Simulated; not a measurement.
# NaCl: photoexcited carriers and the lattice, part 2 of 3

Wanted: the softening of NaCl under strong photoexcitation. The cell was relaxed beforehand at this level; its volume lies 4.6 % under that of the starting entry.

DFT PBEsol, scalar-relativistic, plane waves, PAW.

So far. Step 3 (Self-consistent run, excited electrons 0 e/cell): At this level the gap is 3.99 eV on the k-mesh of the self-consistent run, which can miss the band edges. The relaxed cell has a = 3.447 Å (conventional setting).

### 4. Phonons, excited electrons 0 e/cell

The force constants come from forces on displaced atoms.

input.yaml

```yaml
crystal:
  lattice:
    - [3.4471501985, 0.0, 0.0]
    - [0.0, 3.4471501985, 0.0]
    - [0.0, 0.0, 3.4471501985]
  atoms:
    - { symbol: Na, position: [0.0, 0.0, 0.0] }
    - { symbol: Cl, position: [0.5, 0.5, 0.5] }
kpoints:
  mp_grid: { grid: [10, 10, 10] }
hamiltonian:
  xc: pbesol
scf:
  occupations: { method: fermi_dirac, width: 0.05 }
  n_extra_bands: 8
output:
  eigenvalues: true
phonons:
  method: fd
  supercell: [2, 2, 2]
  temperatures: { t_max: 1000, t_step: 50 }
  qpath:
    path:
      - [[0.0, 0.0, 0.0], [0.0, 0.5, 0.0], [0.5, 0.5, 0.0], [0.0, 0.0, 0.0], [0.5, 0.5, 0.5], [0.0, 0.5, 0.0]]
      - [[0.5, 0.5, 0.5], [0.5, 0.5, 0.0]]
    npoints: 10
```

The run is started by

```
> dft run input.yaml --threads 4 --pin off --max-ram 8192MiB --backend cpu --events-out ev --progress --plain --runs-dir out
```

Numbers of over 12 decimals in the logs are rounded to 6 here.

The log of the run:

```text
[...]
Crystal: 16 atoms, lattice volume = 327.696 Å³
Basis set: ecut = 420 eV, 6403 PW (Γ), exchange–correlation on 96×96×96 points (8 copies of the dense FFT grid, shifted against one another)
Bands: 128, of which v1, the nominal top of the filled ones, is band 64 counted from 1 (63 counted from 0)
Symmetry: 384 space group operations
k-points: 10 of 125
[...]
SCF iter   1: F=—  HF=-20320.138414 eV  |F-HF|=—  |Δ(HF+E_count)|=         —  Δρ=1.82e-8  dr2=1.03e-12  ethr=1.00e-12  ⟨swp⟩=3.0  Hψ=2813  notcnv=0  defer=2
[...]
SCF iter   2: F=-20320.138414 eV  HF=-20320.138414 eV  |F-HF|=1.46e-11  |Δ(HF+E_count)|=  3.64e-12  Δρ=7.69e-9  dr2=1.33e-13  ethr=1.00e-12  ⟨swp⟩=3.4  Hψ=2074  notcnv=0
SCF 1 converged in 2 iterations: F = -20320.138414 eV  dr2 = 1.33e-13
[...]
Crystal: 2 atoms, lattice volume = 40.962 Å³
Basis set: ecut = 420 eV, 799 PW (Γ), exchange–correlation on 48×48×48 points (8 copies of the dense FFT grid, shifted against one another)
Bands: 16, of which v1, the nominal top of the filled ones, is band 8 counted from 1 (7 counted from 0)
Symmetry: 48 space group operations
k-points: 56 of 1000
[...]
SCF iter   3: F=-2540.017302 eV  HF=-2540.017302 eV  |F-HF|=8.25e-10  |Δ(HF+E_count)|=   1.35e-9  Δρ=2.14e-6  dr2=5.92e-10  ethr=1.41e-11  ⟨swp⟩=1.0  Hψ=2183  notcnv=0
SCF 2 converged in 3 iterations: F = -2540.017302 eV  dr2 = 5.92e-10
[...]
k-points: 126 of 1000 (irreducible under 8 space group operations, time reversal used)
[...]
SCF iter   4: F=-2540.017302 eV  HF=-2540.017302 eV  |F-HF|=2.82e-11  |Δ(HF+E_count)|=  5.55e-10  Δρ=4.18e-7  dr2=4.72e-11  ethr=1.00e-12  ⟨swp⟩=6.5  Hψ=9976  notcnv=0
SCF 3 converged in 4 iterations: F = -2540.017302 eV  dr2 = 4.72e-11
DFPT response loops at Γ: preconditioner auto → none (the input reference at scf.mixing.eps_inf says where Resta's filter doesn't serve); β = 0.50; Broyden in place of MSR1
Symmetry: 8 space group operations
k-points: 18 of 125 (time reversal used)
[...]
SCF iter   1: F=—  HF=-20320.138773 eV  |F-HF|=—  |Δ(HF+E_count)|=         —  Δρ=1.03e-4  dr2=2.49e-5  ethr=5.89e-9  ⟨swp⟩=3.0  Hψ=7934  notcnv=0  defer=18
eigensolver tolerance schedule calibrated: the retry pair's looser diagonalisation under-reported the residual by θ = 0.70 (0.12/decade); ethr = c·dr2/N_el runs at the constant in force after the calibration composes with the one it found (an armed cap, an earlier calibration), c = 6.7e-2
SCF iter   2: F=—  HF=-20320.138413 eV  |F-HF|=—  |Δ(HF+E_count)|=   3.60e-4  Δρ=5.05e-5  dr2=5.57e-6  ethr=5.89e-9  ⟨swp⟩=2.0  Hψ=2272  notcnv=0  defer=18
[...]
SCF iter   6: F=-20320.138410 eV  HF=-20320.138410 eV  |F-HF|=0.00e0  |Δ(HF+E_count)|=  1.82e-11  Δρ=3.43e-8  dr2=3.08e-12  ethr=1.00e-12  ⟨swp⟩=5.0  Hψ=6264  notcnv=0
SCF 4 converged in 6 iterations: F = -20320.138410 eV  dr2 = 3.08e-12
[...]
SCF iter   6: F=-20320.138408 eV  HF=-20320.138408 eV  |F-HF|=3.64e-12  |Δ(HF+E_count)|=  8.00e-11  Δρ=4.52e-8  dr2=6.09e-12  ethr=1.00e-12  ⟨swp⟩=5.0  Hψ=6387  notcnv=0
SCF 5 converged in 6 iterations: F = -20320.138408 eV  dr2 = 6.09e-12
SCF converged after 2 iterations
Free energy (F): -20320.138414 eV
[...]
Internal energy: -20320.138414 eV  (E = F + TS)
E sigma→0 (E₀):  -20320.138414 eV
Fermi energy:    4.787334 eV
[...]
--- Band table (eV; the first three rows and the last of 10) ---
  k-point 0: bands = [... 60 lower, 2.4327, 2.7176, 2.7176, 2.7176, 6.7124, 8.1085, 8.1085, 8.1085, ... 60 higher]
  k-point 1: bands = [... 60 lower, 2.4584, 2.4778, 2.6888, 2.6888, 7.0288, 8.2172, 8.3762, 8.3762, ... 60 higher]
  k-point 2: bands = [... 60 lower, 2.5272, 2.5272, 2.6151, 2.6151, 7.7131, 8.4824, 8.5270, 8.9784, ... 60 higher]
  k-point 9: bands = [... 60 lower, 1.5949, 1.6410, 1.6410, 1.6410, 9.2977, 9.7114, 9.7114, 9.7114, ... 60 higher]
--- Phonons: 2 displaced members + reference (amplitude 0.0025 Å, Σ member SCF iterations 12) ---
  symmetry images taken by strict's conditions (phonons.symmetry_images: auto; settled by no image being taken that strict refuses)
  ASR residual: 5.292e-4 → 0.000e0 eV/Å²; symmetrization residual: 3.617e-5 eV/Å²
  largest component of a force at the reference: 5.5e-29 eV/Å
  ASR residual per site (eV/Å²): 5.29e-4 4.10e-4
  Γ frequencies (cm⁻¹): 0.00 0.00 0.00 97.94 97.94 97.94
  Unit cell's response to a homogeneous field, on a k mesh of 10×10×10: 1 representative field direction (Σ response iterations 6)
  ε∞ (high-frequency dielectric tensor):
        2.789671    -0.000000     0.000000
        0.000000     2.789671     0.000000
        0.000000     0.000000     2.789671
  ε⁰ (static dielectric tensor): not given — the deck does not say what the cell's rigid motions are, and on a molecule in a box or a wire the rigid rotations would enter the sum over the modes at Γ. For a crystal or a slab, whose only rigid motions are the translations, set phonons.rigid_motions: translations.
  Born effective charges Z* (e; rows j = field, columns β = displacement):
    site 0:
         1.17908    0.00000   -0.00000
        -0.00000    1.17908    0.00000
         0.00000    0.00000    1.17908
    site 1:
        -1.17908   -0.00000    0.00000
         0.00000   -1.17908    0.00000
         0.00000    0.00000   -1.17908
  Z* charge neutrality: 1.084e-4 e pre-enforcement
  k-mesh period / interband length: 34.5 Å / 1.61 Å = 21.45 at k = (0.0000, 0.0000, 0.0000), direct gap 4.535 eV — 14 or more, which is no proof of convergence
  optical modes at Γ without the LO–TO term, one row a degenerate level:
      ω (cm⁻¹)  modes    IR ((D/Å)²/amu)
         97.94      3             6.8996
  optical modes at Γ + LO–TO along q̂ = [1.0000, 0.0000, 0.0000]:
      ω (cm⁻¹)  modes    IR ((D/Å)²/amu)
         97.94      2             4.5998
        229.17      1             2.2999
  optical modes at Γ + LO–TO along q̂ = [0.0000, 1.0000, 0.0000]:
      ω (cm⁻¹)  modes    IR ((D/Å)²/amu)
         97.94      2             4.5998
        229.17      1             2.2999
  optical modes at Γ + LO–TO along q̂ = [0.0000, 0.0000, 1.0000]:
      ω (cm⁻¹)  modes    IR ((D/Å)²/amu)
         97.94      2             4.5998
        229.17      1             2.2999
  density of states and harmonic sums: on the 18×18×18 q-mesh, interpolated from the force constants of a 2×2×2 supercell (with the dipole–dipole term)
  largest difference from the sums on the solved wave vectors: F 2.07e-1 eV, S 2.99e-4 and C_V 9.18e-5 eV/K
  zero-point energy: 0.042951 eV/cell   skipped modes (ω ≤ 0): 111, of them read as no rigid motion or as one in doubt: 108 (4.336e-1 modes/cell left out, lowest -73.38 cm⁻¹)   left out of the sums: 7.24e-2 of the cell's modes: C_V's classical limit lies that fraction below 3 k_B per atom; for a crystal, a wire or a layer, F and S can be off by more, and a phonons.interpolated_qmesh denser along its periods is the remedy for the sampling
```

Run time: 26 s. Hardware: 4 threads of Arm Neoverse V2, shared host; peak memory 1.6 GiB.

This step gave:

- free energy: -20320.1384 eV
- supercell atoms: 16
- Γ frequencies: 0, 0, 0, 97.94, 97.94, 97.94 cm⁻¹ (negative: imaginary), no LO-TO term
- ε static absent: rigid_motions_undeclared
- lowest on path: -73.38 cm⁻¹
- zero point energy: 0.04295 eV/cell
- point group: m-3m
- unstable on mesh: yes
- share imaginary: 0.0708
- highest frequency: 231.3 cm⁻¹
- mean frequency: 124.5 cm⁻¹

LO-TO term included. Phonon branches along the path, in cm⁻¹:

| point | branch 1 | branch 2 | branch 3 | branch 4 | branch 5 | branch 6 |
| --- | --- | --- | --- | --- | --- | --- |
| Γ | 0 | 0 | 0 | 98 | 98 | 229 |
| halfway | -21 | -21 | 85 | 85 | 125 | 231 |
| X | -29 | -29 | 70 | 70 | 194 | 220 |
| halfway | -56 | 65 | 113 | 122 | 183 | 183 |
| M | -73 | 59 | 140 | 140 | 174 | 174 |
| halfway | -41 | 75 | 111 | 122 | 136 | 199 |
| Γ | 0 | 0 | 0 | 98 | 98 | 229 |
| halfway | 104 | 104 | 120 | 125 | 125 | 174 |
| R | 141 | 141 | 141 | 157 | 157 | 157 |
| halfway | 103 | 106 | 116 | 118 | 162 | 174 |
| X | -29 | -29 | 70 | 70 | 194 | 220 |
| jump to R | 141 | 141 | 141 | 157 | 157 | 157 |
| halfway | 99 | 109 | 140 | 140 | 166 | 166 |
| M | -73 | 59 | 140 | 140 | 174 | 174 |

The phonon branches as a text plot (rows in cm⁻¹):

```
    225 |********               *****                    *
    212 |        *            **     **                **
    199 |       * **         *                           *
    187 |      * ***       **          *              ***
    174 |           *******             *          ***        ***
    161 |     *      **  **              **  ****** *     ****
    149 |    *       ** *****              **    ***      *
    136 |           **********           ***********      *******
    123 |   *       *      *****       *****      ***      **
    111 |                    *  *   ***            ***       *
     98 |***       *          * ****   **           ***      *
     85 |   **    *           **     ***             ***      *
     73 |  *  ******       *** *     **               ****     *
     60 |           *******     *   *                 *         *
     47 | *                     *   *                  *
     34 |                        * *                   *      *
     22 |*                       * *
      9 |
     -4 |**      *               **                     *
    -16 |  **                  **                       *
    -29 |    *****            *                          *
    -42 |         *          *
    -54 |          *      ***                                  *
    -67 |           ******                                      *
         Γ      X      M          Γ            R        X|R     M
```

Tetrahedra on 18 18 18, mean over bins of 5 cm⁻¹. Phonon density of states against wavenumber; read off at these points:

| wavenumber (cm⁻¹) | phonon density of states (1/cm⁻¹/cell) |
| --- | --- |
| -72 | 4.8e-4 |
| -58 | 0.00457 |
| -42 | 0.00615 |
| -28 | 0.00823 |
| -12 | 0.00655 |
| 2 | 0.00553 |
| 12 | 0.00606 |
| 28 | 0.00674 |
| 42 | 0.00834 |
| 58 | 0.0106 |
| 72 | 0.0355 |
| 78 | 0.0416 |
| 88 | 0.0378 |
| 102 | 0.0366 |
| 118 | 0.0372 |
| 132 | 0.0484 |
| 142 | 0.0520 |
| 148 | 0.0440 |
| 158 | 0.0357 |
| 162 | 0.0387 |
| 172 | 0.0386 |
| 188 | 0.0176 |
| 202 | 0.0113 |
| 218 | 0.0113 |
| 232 | 1.7e-4 |

The highest branch reaches 231 cm⁻¹ on this path, between Γ and X. A branch goes imaginary (drawn negative), down to -73.4 cm⁻¹ at M, so this structure is not a minimum of the harmonic energy.

### 5. Self-consistent run, excited carriers

input.yaml, the sections that differ from step 4:

```yaml
scf:
  occupations: { method: fermi_dirac, width: 0.05, conduction_electrons: 0.04 }
  n_extra_bands: 8
output:
  forces: true
  stress: true
  eigenvalues: true
  populations: true
# crystal, kpoints, hamiltonian: as in step 4
# phonons: removed
```

The log of the run:

```text
[...]
Crystal: 2 atoms, lattice volume = 40.962 Å³
Basis set: ecut = 420 eV, 799 PW (Γ), exchange–correlation on 48×48×48 points (8 copies of the dense FFT grid, shifted against one another)
Bands: 17, of which v1, the nominal top of the filled ones, is band 8 counted from 1 (7 counted from 0)
Symmetry: 48 space group operations
[...]
k-points: 56 of 1000
[...]
k-point 1: bands = [... 4 lower, -10.8614, 1.7466, 2.1320, 2.1320, 6.9964, 11.0792, 11.2238, 17.2849, ... 5 higher]
  k-point 2: bands = [... 4 lower, -10.7638, 0.9679, 2.1933, 2.1933, 7.6791, 11.4080, 11.7898, 16.1412, ... 5 higher]
  k-point 55: bands = [... 4 lower, -9.8766, 0.6264, 0.6264, 0.6264, 9.6148, 9.6148, 9.6148, 14.7762, ... 5 higher]
--- Löwdin populations: 2 sites ---
  site symbol       q [e]
     0     Na      8.3282
     1     Cl      7.6232
  spilling = 0.003040 (of n_electrons = 16.000000)
[key lines of the parts left out:]
SCF converged after 7 iterations
Free energy (F): -2539.837916 eV
Fermi energy:    5.055559 (holes 2.616042, electrons 7.495077) eV
P = ⅓ Tr σ = 0.6084 GPa (6.084 kbar)
```

Elapsed: 0.67 s, on 4 threads; peak memory 0.28 GiB.

### 6. Phonons, excited electrons 0.04 e/cell

input.yaml, the sections that differ from step 5:

```yaml
output:
  eigenvalues: true
phonons:
  method: fd
  supercell: [2, 2, 2]
  temperatures: { t_max: 1000, t_step: 50 }
  qpath:
    path:
      - [[0.0, 0.0, 0.0], [0.0, 0.5, 0.0], [0.5, 0.5, 0.0], [0.0, 0.0, 0.0], [0.5, 0.5, 0.5], [0.0, 0.5, 0.0]]
      - [[0.5, 0.5, 0.5], [0.5, 0.5, 0.0]]
    npoints: 10
# crystal, kpoints, hamiltonian, scf: as in step 5
```

The log of the run:

```text
[...]
Crystal: 2 atoms, lattice volume = 40.962 Å³
Basis set: ecut = 420 eV, 799 PW (Γ), exchange–correlation on 48×48×48 points (8 copies of the dense FFT grid, shifted against one another)
Bands: 17, of which v1, the nominal top of the filled ones, is band 8 counted from 1 (7 counted from 0)
Symmetry: 48 space group operations
k-points: 56 of 1000
[...]
k-point 9: bands = [... 4 lower, -46.9966, -46.9966, -46.9966, -46.9960, -19.0914, -19.0914, -19.0914, -19.0902, ... 124 higher]
[...]
ASR residual: 1.104e-3 → 0.000e0 eV/Å²; symmetrization residual: 8.076e-5 eV/Å²
  largest component of a force at the reference: 6.7e-29 eV/Å
  ASR residual per site (eV/Å²): 1.10e-3 1.07e-3
  Γ frequencies (cm⁻¹): 0.00 0.00 0.00 101.26 101.26 101.26
[...]
[key lines of the parts left out:]
SCF converged after 2 iterations
Free energy (F): -20318.703324 eV
Fermi energy:    5.055605 (holes 2.616087, electrons 7.495123) eV
```

Wall time 28 s (4 threads); peak memory 1.5 GiB; 1.8 min of CPU time.

No LO-TO term. Phonon branches along the path, in cm⁻¹:

| point | branch 1 | branch 2 | branch 3 | branch 4 | branch 5 | branch 6 |
| --- | --- | --- | --- | --- | --- | --- |
| Γ | 0 | 0 | 0 | 101 | 101 | 101 |
| halfway | -1 | -1 | 89 | 89 | 122 | 148 |
| X | 19 | 19 | 72 | 72 | 173 | 182 |
| halfway | -35 | 67 | 112 | 118 | 159 | 174 |
| M | -54 | 62 | 141 | 141 | 167 | 167 |
| halfway | -25 | 79 | 112 | 118 | 133 | 138 |
| Γ | 0 | 0 | 0 | 101 | 101 | 101 |
| halfway | 108 | 108 | 115 | 122 | 128 | 128 |
| R | 141 | 141 | 141 | 153 | 153 | 153 |
| halfway | 110 | 110 | 111 | 111 | 151 | 167 |
| X | 19 | 19 | 72 | 72 | 173 | 182 |
| jump to R | 141 | 141 | 141 | 153 | 153 | 153 |
| halfway | 101 | 109 | 141 | 141 | 160 | 160 |
| M | -54 | 62 | 141 | 141 | 167 | 167 |

The phonon branches as a text plot (rows in cm⁻¹):

```
    177 |      ******                                 ****
    167 |     **  ** ****                          ******     ***
    157 |    **     ***  **                   *****  *    ****
    147 |   *        **   ***               **  *****     *
    137 |    *      * ********           **********       *******
    128 |            *     ** *         ****      **       *
    118 |  **       *        * *     ******        *        *
    108 |**                  *  **  *** *           *        *
     98 |***       *          * ****   *             *       *
     88 |   **    *           **       *             **       *
     79 |  *  *  **          * *     **                **
     69 |      ******     ***        **               *  *     **
     59 |            *****
     49 | *                     *   *                  *      *
     39 |
     30 |*       *               * *                    *
     20 |      ***                                       *
     10 |    **
      0 |** *                    **
    -10 |  *                   **
    -19 |         *           *                                *
    -29 |          *       ***
    -39 |           *     *
    -49 |            *****                                      *
         Γ      X      M          Γ            R        X|R     M
```

For the lowest on path, step 4 gave -73.4 cm⁻¹; this run, with excited electrons 0.04 e/cell, gives -53.7 cm⁻¹.

### 7. Self-consistent run, excited carriers

input.yaml, the sections that differ from step 6:

```yaml
scf:
  occupations: { method: fermi_dirac, width: 0.05, conduction_electrons: 0.12 }
  n_extra_bands: 8
output:
  forces: true
  stress: true
  eigenvalues: true
  populations: true
# crystal, kpoints, hamiltonian: as in step 6
# phonons: removed
```

The log of the run:

```text
[...]
Crystal: 2 atoms, lattice volume = 40.962 Å³
Basis set: ecut = 420 eV, 799 PW (Γ), exchange–correlation on 48×48×48 points (8 copies of the dense FFT grid, shifted against one another)
Bands: 17, of which v1, the nominal top of the filled ones, is band 8 counted from 1 (7 counted from 0)
Symmetry: 48 space group operations
[...]
k-points: 56 of 1000
[...]
k-point 2: bands = [... 4 lower, -10.9079, 0.8543, 2.0621, 2.0621, 7.6190, 11.3416, 11.7154, 16.0832, ... 5 higher]
  k-point 55: bands = [... 4 lower, -10.0323, 0.5092, 0.5092, 0.5092, 9.5686, 9.5686, 9.5686, 14.7856, ... 5 higher]
--- Löwdin populations: 2 sites ---
  site symbol       q [e]
     0     Na      8.3786
     1     Cl      7.5743
  spilling = 0.002943 (of n_electrons = 16.000000)
[key lines of the parts left out:]
SCF converged after 7 iterations
Free energy (F): -2539.411196 eV
Fermi energy:    5.210208 (holes 2.378839, electrons 8.041578) eV
P = ⅓ Tr σ = 1.8984 GPa (18.984 kbar)
```

It took 0.67 s on 4 threads; peak memory 0.27 GiB; 2.1 s of CPU time.

### 8. Phonons, excited electrons 0.12 e/cell

input.yaml, the sections that differ from step 7:

```yaml
output:
  eigenvalues: true
phonons:
  method: fd
  supercell: [2, 2, 2]
  temperatures: { t_max: 1000, t_step: 50 }
  qpath:
    path:
      - [[0.0, 0.0, 0.0], [0.0, 0.5, 0.0], [0.5, 0.5, 0.0], [0.0, 0.0, 0.0], [0.5, 0.5, 0.5], [0.0, 0.5, 0.0]]
      - [[0.5, 0.5, 0.5], [0.5, 0.5, 0.0]]
    npoints: 10
# crystal, kpoints, hamiltonian, scf: as in step 7
```

The log of the run:

```text
[...]
Crystal: 2 atoms, lattice volume = 40.962 Å³
Basis set: ecut = 420 eV, 799 PW (Γ), exchange–correlation on 48×48×48 points (8 copies of the dense FFT grid, shifted against one another)
Bands: 17, of which v1, the nominal top of the filled ones, is band 8 counted from 1 (7 counted from 0)
Symmetry: 48 space group operations
k-points: 56 of 1000
[...]
largest component of a force at the reference: 7.6e-29 eV/Å
  ASR residual per site (eV/Å²): 1.31e-4 4.12e-4
  Γ frequencies (cm⁻¹): 0.00 0.00 0.00 105.92 105.92 105.92
[...]
zero-point energy: 0.040434 eV/cell   skipped modes (ω ≤ 0): 3   left out of the sums: 8.57e-5 of the cell's modes: C_V's classical limit lies that fraction below 3 k_B per atom; for a crystal, a wire or a layer, F and S can be off by more, and a phonons.interpolated_qmesh denser along its periods is the remedy for the sampling
[key lines of the parts left out:]
SCF converged after 2 iterations
Free energy (F): -20315.289572 eV
Fermi energy:    5.210206 (holes 2.378825, electrons 8.041587) eV
```

Wall time 26 s (4 threads); peak memory 1.5 GiB.

(Continued in part 3 of 3.)

[Launcher and loader lines and one remark on files are left out of these logs.]

[Logs are printed without paths, hosts, clocks, repeated set-up lines and the standing remarks that a program may print on its own settings, such as how far it seeks lower states.]

[Hosts, paths, dates, database ids (printed as entryN), source tags and the programs' standing remarks are cut or masked in the printed files.]
